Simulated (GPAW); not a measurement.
## ZnCr2S4 (Kalininite): anisotropy with GPAW

One collinear state of ZnCr2S4 (Kalininite) is converged, and its anisotropy computed from it.

Program: GPAW 26.7.0. Level of theory: PBE with U = 3.5 eV on Cr d; plane waves with GPAW's PAW setups, scalar-relativistic. Results are calculated unless marked as measured.

### Step 1. Set-up

Symmetry: Fd-3m, No. 227, cubic system. The conventional cell has a = 9.986 Å, b = 9.986 Å, c = 9.986 Å, α = 90.00°, β = 90.00°, γ = 90.00°. Nearest to Zn lie 4 S at 2.32 Å. Nearest to Cr lie 6 S at 2.41 Å. Nearest to S lie 1 Zn at 2.32 Å and 3 Cr at 2.41 Å. Farther neighbours and most contacts between anions are not listed.

As a file:

```
Zn Cr S
1.0
     0.00000    4.99300    4.99300
     4.99300    0.00000    4.99300
     4.99300    4.99300    0.00000
Zn Cr S
2 4 8
Direct
  0.00000 0.00000 0.00000
  0.25000 0.25000 0.25000
  0.62500 0.62500 0.62500
  0.12500 0.62500 0.62500
  0.62500 0.62500 0.12500
  0.62500 0.12500 0.62500
  0.38420 0.38420 0.38420
  0.40260 0.86580 0.86580
  0.38420 0.38420 0.84740
  0.86580 0.40260 0.86580
  0.84740 0.38420 0.38420
  0.86580 0.86580 0.86580
  0.38420 0.84740 0.38420
  0.86580 0.86580 0.40260
```

### Step 2. Self-consistent state

All later steps read the density of this run. A Hubbard U of customary size acts on the open shell; it was not fitted to this crystal.

Input file order1.py:

```python
import json
import numpy as np
from ase import Atoms
from ase.parallel import paropen, parprint
from gpaw import GPAW

atoms = Atoms(['Zn', 'Zn', 'Cr', 'Cr', 'Cr', 'Cr', 'S', 'S', 'S', 'S', 'S', 'S', 'S', 'S'],
    cell=[[0.0, 4.993, 4.993],
         [4.993, 0.0, 4.993],
         [4.993, 4.993, 0.0]],
    scaled_positions=[[0.0, 0.0, 0.0],
         [0.25, 0.25, 0.25],
         [0.625, 0.625, 0.625],
         [0.125, 0.625, 0.625],
         [0.625, 0.625, 0.125],
         [0.625, 0.125, 0.625],
         [0.3842, 0.3842, 0.3842],
         [0.4026, 0.8658, 0.8658],
         [0.3842, 0.3842, 0.8474],
         [0.8658, 0.4026, 0.8658],
         [0.8474, 0.3842, 0.3842],
         [0.8658, 0.8658, 0.8658],
         [0.3842, 0.8474, 0.3842],
         [0.8658, 0.8658, 0.4026]],
    pbc=True,
    magmoms=[0.0, 0.0, 3.0, 3.0, 3.0, 3.0, 0.0, 0.0, 0.0, 0.0, 0.0, 0.0, 0.0, 0.0])
atoms.calc = GPAW(mode={'name': 'pw', 'ecut': 550},
    xc='PBE',
    kpts={'size': (4, 4, 4), 'gamma': True},
    occupations={'name': 'fermi-dirac', 'width': 0.1},
    convergence={'density': 1e-05, 'energy': 1e-05},
    maxiter=200,
    setups={'Cr': ':d,3.5'},
    symmetry={'tolerance': 1e-4},
    txt='order1.txt')
e = atoms.get_potential_energy(force_consistent=True)
res = {'free_energy': e, 'energy_sigma0': atoms.get_potential_energy(), 'fermi_energy': atoms.calc.get_fermi_level()}
res['moments'] = atoms.get_magnetic_moments().tolist()
res['total'] = atoms.get_magnetic_moment()
parprint('site moments (muB):', np.round(res['moments'], 3))
parprint(f"total moment: {res['total']:.3f} muB")
parprint(f'free energy: {e:.6f} eV')
atoms.calc.write('order1.gpw')
with paropen('results.json', 'w') as f:
    json.dump(res, f)
```

Run with:

```
$ OMP_NUM_THREADS=1 mpirun -n 4 gpaw python order1.py > order1.log
```

Log:

```text
site moments (muB): [ 0.01   0.01   3.029  3.029  3.029  3.029 -0.103 -0.103 -0.103 -0.103
 -0.103 -0.103 -0.103 -0.103]
total moment: 12.000 muB
free energy: -78.942431 eV

--- order1.txt ---
Input parameters:
  mode=PW(ecut=550),
  convergence={'density': 1e-05, 'energy': 1e-05},
  kpts=MonkhorstPack(size=(4, 4, 4), gamma=True),
  maxiter=200,
  occupations=Occupations(name='fermi-dirac', width=0.1),
  setups={'Cr': ':d,3.5'},
  symmetry=Symmetry(tolerance=0.0001),
  xc=XC(name='PBE')

Diagonalizing LCAO Hamiltonian
Converting LCAO to pw mode

                                  S
                           S

                            S
                          Cr    S
                    S
                   Cr    S
                          S
                    Cr
                   S     Cr

               Zn

       Zn

Atoms  # Å, Bohr magnetons
|    | symbol |        x |        y |        z |    initial magnetic moments |
|----|--------|----------|----------|----------|-----------------------------|
|  0 |     Zn | 0.000000 | 0.000000 | 0.000000 | ( 0.0000,  0.0000,  0.0000) |
|  1 |     Zn | 2.496500 | 2.496500 | 2.496500 | ( 0.0000,  0.0000,  0.0000) |
|  2 |     Cr | 6.241250 | 6.241250 | 6.241250 | ( 0.0000,  0.0000,  3.0000) |
|  3 |     Cr | 6.241250 | 3.744750 | 3.744750 | ( 0.0000,  0.0000,  3.0000) |
|  4 |     Cr | 3.744750 | 3.744750 | 6.241250 | ( 0.0000,  0.0000,  3.0000) |
|  5 |     Cr | 3.744750 | 6.241250 | 3.744750 | ( 0.0000,  0.0000,  3.0000) |
|  6 |      S | 3.836621 | 3.836621 | 3.836621 | ( 0.0000,  0.0000,  0.0000) |
|  7 |      S | 8.645879 | 6.333121 | 6.333121 | ( 0.0000,  0.0000,  0.0000) |
|  8 |      S | 6.149379 | 6.149379 | 3.836621 | ( 0.0000,  0.0000,  0.0000) |
|  9 |      S | 6.333121 | 8.645879 | 6.333121 | ( 0.0000,  0.0000,  0.0000) |
| 10 |      S | 3.836621 | 6.149379 | 6.149379 | ( 0.0000,  0.0000,  0.0000) |
| 11 |      S | 8.645879 | 8.645879 | 8.645879 | ( 0.0000,  0.0000,  0.0000) |
| 12 |      S | 6.149379 | 3.836621 | 6.149379 | ( 0.0000,  0.0000,  0.0000) |
| 13 |      S | 6.333121 | 6.333121 | 8.645879 | ( 0.0000,  0.0000,  0.0000) |

Unit cell  # Å
| periodic |        x |        y |        z |  lengths |    angles |
|----------|----------|----------|----------|----------|-----------|
|      yes | 0.000000 | 4.993000 | 4.993000 | 7.061168 | 60.000000 |
|      yes | 4.993000 | 0.000000 | 4.993000 | 7.061168 | 60.000000 |
|      yes | 4.993000 | 4.993000 | 0.000000 | 7.061168 | 60.000000 |

Number of symmetries: 24

BZ-sampling:
  Number of BZ points: 64
  Number of IBZ points: 8

  Monkhorst-Pack size: [4, 4, 4]
  Monkhorst-Pack shift: [0.125, 0.125, 0.125]

Plane wave coefficients: 7391
Cutoff: 550.0 eV

Spin-components: 2 (collinear spins)
Bands:           69
Projectors:      76
Spin-degeneracy: 1
Datatype:        complex128

Parallelization:
  kpt:    4
  domain: 1
  band:   1

Density:
  Valence electrons: 96.0
  Components: 2
  Grid points: [40 40 40]
  Charge: 0.0  # |e|

Potential:
  Grid points: [40 40 40]

[... setups left out ...]
Reference energy: -298913.122285  # eV

eigensolver:
  PPCG
  Converge bands: occupied
  niter=2

density mixing:
  MSR1-Mixer
  Pratt-step length: 0.05
  Maximum mixing coefficient: 0.75
  Old densities: 10
  SVD Regularization: 0.005
  Good broyden scale: 1.0
  Trust region scale: 1.0
  Backstep threshold: 4.0
  History deletion threshold: 6.0
  Fourier metric: weight=20.0, sigma=0.015

occupation numbers:
  Fermi-Dirac:
    width: 0.1000  # eV

poisson solver:
  ecut: 4400.0  # eV

xc functional:
  name: PBE with 2 nearest neighbor stencil

convergence criteria:
- Maximum integral of absolute [dens]ity change: 1e-05 electrons / valence electron
- Maximum [total energy] change in last 3 cyles: 1e-05 eV / valence electron
- Maximum integral of absolute [eigenst]ate change: 4e-08 eV^2 / valence electron
maximum number of iterations: 200

SCF iterations
|iter     |      energy | eigst |  dens |  magmom |
|---------|-------------|-------|-------|---------|
|iter:   1|       0s |  -76.106051 | +0.68 |       | +11.9342|
|iter:   2|       6s |  -75.165952 | -0.23 | -0.77 | +11.9432|
|iter:   3|      12s |  -76.353796 | -0.45 | -0.82 | +11.9207|
|iter:   4|      17s |  -78.278850 | -0.54 | -1.10 | +11.9588|
|iter:   5|      23s |  -78.886268 | -1.41 | -1.45 | +11.9852|
|iter:   6|      28s |  -78.927066 | -2.31 | -2.15 | +11.9972|
|iter:   7|      34s |  -78.934020 | -2.89 | -2.49 | +11.9999|
|iter:   8|      39s |  -78.939657 | -2.99 | -2.56 | +12.0017|
|iter:   9|      45s |  -78.941016 | -3.34 | -2.87 | +12.0004|
|iter:  10|      50s |  -78.941967 | -3.43 | -3.00 | +11.9998|
|iter:  11|      56s |  -78.942022 | -4.04 | -3.65 | +11.9996|
|iter:  12|      61s |  -78.942039c| -4.43 | -4.15 | +11.9998|
|iter:  13|      66s |  -78.942045c| -4.78 | -4.34 | +11.9998|
|iter:  14|      72s |  -78.942048c| -5.02 | -4.80 | +11.9998|
|iter:  15|      77s |  -78.942050c| -5.32 | -5.23c| +11.9998|
|iter:  16|      83s |  -78.942050c| -5.53 | -5.54c| +11.9998|
|iter:  17|      88s |  -78.942051c| -5.80 | -5.63c| +11.9998|
|iter:  18|      94s |  -78.942051c| -6.01 | -5.74c| +11.9998|
|iter:  19|      99s |  -78.942051c| -6.25 | -6.13c| +11.9998|
|iter:  20|     105s |  -78.942051c| -6.48 | -6.17c| +11.9998|
|iter:  21|     110s |  -78.942051c| -6.70 | -6.14c| +11.9998|
|iter:  22|     115s |  -78.942051c| -6.87 | -6.40c| +11.9998|
|iter:  23|     120s |  -78.942051c| -7.02 | -6.36c| +11.9998|
|iter:  24|     125s |  -78.942051c| -7.20 | -6.50c| +11.9998|
|iter:  25|     129s |  -78.942051c| -7.34 | -6.65c| +11.9998|
|iter:  26|     133s |  -78.942051c| -7.53c| -6.95c| +11.9998|

Converged in 26 steps
Energy contributions relative to reference atoms: (reference = -298913.122285)

Energy contributions:
  Kinetic:          62.649045
  Coulomb:         -71.141883
  Zero:              0.874514
  External:          0.000000
  Xc:              -71.323346
  Entropy:          -0.000761
  Spinorbit:         0.000000
  ----------------------------
  Free energy:     -78.942431
  Extrapolated:    -78.942051

dipole moment: (-4.543526, -4.543526, -4.543526)  # |e|*Ang

Total magnetic moment: (0.000000, 0.000000, 11.999795)

Local magnetic moments
|        x |        y |         z |
|----------|----------|-----------|
| 0.000000 | 0.000000 |  0.010172 |  # Zn   0
| 0.000000 | 0.000000 |  0.010172 |  # Zn   1
| 0.000000 | 0.000000 |  3.028507 |  # Cr   2
| 0.000000 | 0.000000 |  3.028507 |  # Cr   3
| 0.000000 | 0.000000 |  3.028507 |  # Cr   4
| 0.000000 | 0.000000 |  3.028507 |  # Cr   5
| 0.000000 | 0.000000 | -0.102626 |  # S    6
| 0.000000 | 0.000000 | -0.102626 |  # S    7
| 0.000000 | 0.000000 | -0.102626 |  # S    8
| 0.000000 | 0.000000 | -0.102626 |  # S    9
| 0.000000 | 0.000000 | -0.102626 |  # S   10
| 0.000000 | 0.000000 | -0.102626 |  # S   11
| 0.000000 | 0.000000 | -0.102626 |  # S   12
| 0.000000 | 0.000000 | -0.102626 |  # S   13

Fermi level: 6.299
Eigenvalues  # (at kpt = [0.000, 0.000, 0.000])
| band index |      eig [eV] | occ [0-1] |      eig [eV] | occ [0-1] |
|------------|---------------|-----------|---------------|-----------|
|          0 |        -8.073 |     1.000 |        -8.111 |     1.000 |
|        ... |               |           |               |           |
|         40 |         3.203 |     1.000 |         5.571 |     0.999 |
|         41 |         3.203 |     1.000 |         5.571 |     0.999 |
|         42 |         3.352 |     1.000 |         6.754 |     0.010 |
|         43 |         3.352 |     1.000 |         7.823 |     0.000 |
|         44 |         3.352 |     1.000 |         7.823 |     0.000 |
|         45 |         3.707 |     1.000 |         8.761 |     0.000 |
|         46 |         3.707 |     1.000 |         8.910 |     0.000 |
|         47 |         3.707 |     1.000 |         8.910 |     0.000 |
|         48 |         4.135 |     1.000 |         8.910 |     0.000 |
|         49 |         4.135 |     1.000 |         9.829 |     0.000 |
|         50 |         4.135 |     1.000 |         9.829 |     0.000 |
|         51 |         5.702 |     0.997 |         9.829 |     0.000 |
|         52 |         5.702 |     0.997 |         9.848 |     0.000 |
|         53 |         5.702 |     0.997 |         9.848 |     0.000 |
|         54 |         8.330 |     0.000 |         9.848 |     0.000 |
|         55 |         8.330 |     0.000 |        10.248 |     0.000 |
|        ... |               |           |               |           |
|         68 |        11.281 |     0.000 |        11.458 |     0.000 |

Gap: 1.052 eV
Transition (v -> c):
  (s=0, k=0, n=53, [0.00, 0.00, 0.00]) -> (s=1, k=0, n=42, [0.00, 0.00, 0.00])
No difference between direct/indirect transitions
```

Wall time 2.4 min (4 MPI ranks of Arm Neoverse V1, shared host); peak memory 1.6 GiB; 9.7 min of CPU time.

Spin moment in the augmentation sphere by atom:

```tsv
atom	spin moment in the augmentation sphere (μB)
Zn1	0.01
Zn2	0.01
Cr3	3.03
Cr4	3.03
Cr5	3.03
Cr6	3.03
S7	-0.10
S8	-0.10
S9	-0.10
S10	-0.10
S11	-0.10
S12	-0.10
S13	-0.10
S14	-0.10
```

Numbers from this step:

```yaml
magnetization: 12.00 μB
final_state: ferromagnetic
```

After 26 cycles the largest moment stands at 3.03 μB.

### Step 3. More states at fixed density

The steps that follow sum over empty states, which the ground-state run does not converge; 110 states a spin are converged here at the frozen density and written with their wave functions.

It starts from the saved density of the lowest of the states tried.

Input file nscf.py:

```python
from gpaw import GPAW

calc = GPAW('order1.gpw').fixed_density(
    kpts={'size': (4, 4, 4), 'gamma': True},
    nbands=114,
    convergence={'bands': 110, 'eigenstates': 1e-9},
    eigensolver='ppcg',
    parallel={'domain': 1},
    txt='nscf.txt')
calc.write('nscf.gpw', mode='all')
```

Run with:

```
$ OMP_NUM_THREADS=1 mpirun -n 4 gpaw python nscf.py > nscf.log
```

Log:

```text
Input parameters:
  mode=PW(ecut=550),
  convergence={'bands': 110, 'eigenstates': 1e-09},
  eigensolver=PPCG(niter=2, min_niter=1, max_buffer_mem=209715200, blocksize=None, rr_modulo=5, include_cg=True, promote_inner_dtype=False, tolerances=None),
  gpts=array([40, 40, 40]),
  kpts=MonkhorstPack(size=(4, 4, 4), gamma=True),
  maxiter=200,
  nbands=114,
  occupations=Occupations(name='fermi-dirac', width=0.1),
  parallel={'domain': 1},
  setups={'Cr': ':d,3.5'},
  symmetry=Symmetry(tolerance=0.0001),
  xc=XC(name='PBE')
```

Wall time 14 min (4 MPI ranks); peak memory 1.9 GiB; 58 min of CPU time.

### Step 4. Energy against the direction of the moments

Spin–orbit coupling is added in the basis of the saved states for each direction of the moments. The change in the band energy is the anisotropy energy, with no new self-consistent run.

Input file anisotropy.py:

```python
import json
import numpy as np
from ase.parallel import paropen, parprint
from gpaw import GPAW
from gpaw.spinorbit import soc_eigenstates

calc = GPAW('nscf.gpw')
angles = [[0.0, -180.0], [54.7356, 45.0], [90.0, 45.0]]  # theta, phi in degrees
res = {'rows': []}
for scale in [1.0]:
    e0 = None
    for theta, phi in angles:
        soc = soc_eigenstates(calc, n2=110, scale=scale, theta=theta, phi=phi)
        e = soc.calculate_band_energy()
        e0 = e if e0 is None else e0
        orbital = soc.get_orbital_magnetic_moments()
        res['rows'].append([scale, theta, phi, 1000 * (e - e0), orbital.tolist()])
        parprint(f'scale {scale} theta {theta:6.1f} phi {phi:6.1f}  dE = {1000 * (e - e0):9.4f} meV  |L| =', np.round(np.linalg.norm(orbital, axis=1), 4))
with paropen('results.json', 'w') as f:
    json.dump(res, f)
```

Run with:

```
$ OMP_NUM_THREADS=1 mpirun -n 4 gpaw python anisotropy.py > anisotropy.log
```

Log:

```text
scale 1.0 theta    0.0 phi -180.0  dE =    0.0000 meV  |L| = [0.0004 0.0004 0.0021 0.0021 0.0021 0.0021 0.0004 0.0004 0.0004 0.0004
 0.0004 0.0004 0.0004 0.0004]
scale 1.0 theta   54.7 phi   45.0  dE =    0.0000 meV  |L| = [0.0004 0.0004 0.0034 0.0013 0.0013 0.0013 0.0002 0.0004 0.0004 0.0004
 0.0004 0.0002 0.0004 0.0004]
scale 1.0 theta   90.0 phi   45.0  dE =    0.0000 meV  |L| = [0.0004 0.0004 0.0028 0.0007 0.0028 0.0007 0.0003 0.0004 0.0003 0.0004
 0.0004 0.0003 0.0004 0.0003]
```

Wall time 11 s (4 MPI ranks); peak memory 1.4 GiB.

Directions, in the order of the table (indices of the conventional cell): [001]; [111]; [110].

Theta from the Cartesian z axis, phi from x; spin up lies along the direction. Anisotropy, by row:

```tsv
spin-orbit scale	theta (degrees)	phi (degrees)	band energy less the first direction's (meV a cell)	orbital moment of atom 3 along the direction (μB)	sum of orbital moments along the direction (μB a cell)
1	0	-180	0	-0.001633	-0.004498
1	54.74	45	0	-0.003399	-0.004498
1	90	45	0	-0.002515	-0.004497
```

### Step 5. Results

```yaml
state: ferromagnetic
largest_site_moment: 3.03 μB
spread_of_the_directions_energies: 0 meV a cell
```

About the ferromagnetic state the directions differ by 0 meV a cell. So small a difference was not tested against the mesh, and no easy axis is named.

[Logs and program files are shortened in this print: banners, set-up blocks, solver, clock and traceback lines can be left out without a mark of their own.]

[Logs are printed without paths, hosts, clocks, repeated set-up lines and the standing remarks that a program may print on its own settings, such as how far it seeks lower states.]

[Hosts, paths, dates, database ids (printed as entryN), source tags and the programs' standing remarks are cut or masked in the printed files.]

[Where a cell is said to come from a database of computed structures, the database is the Materials Project.]
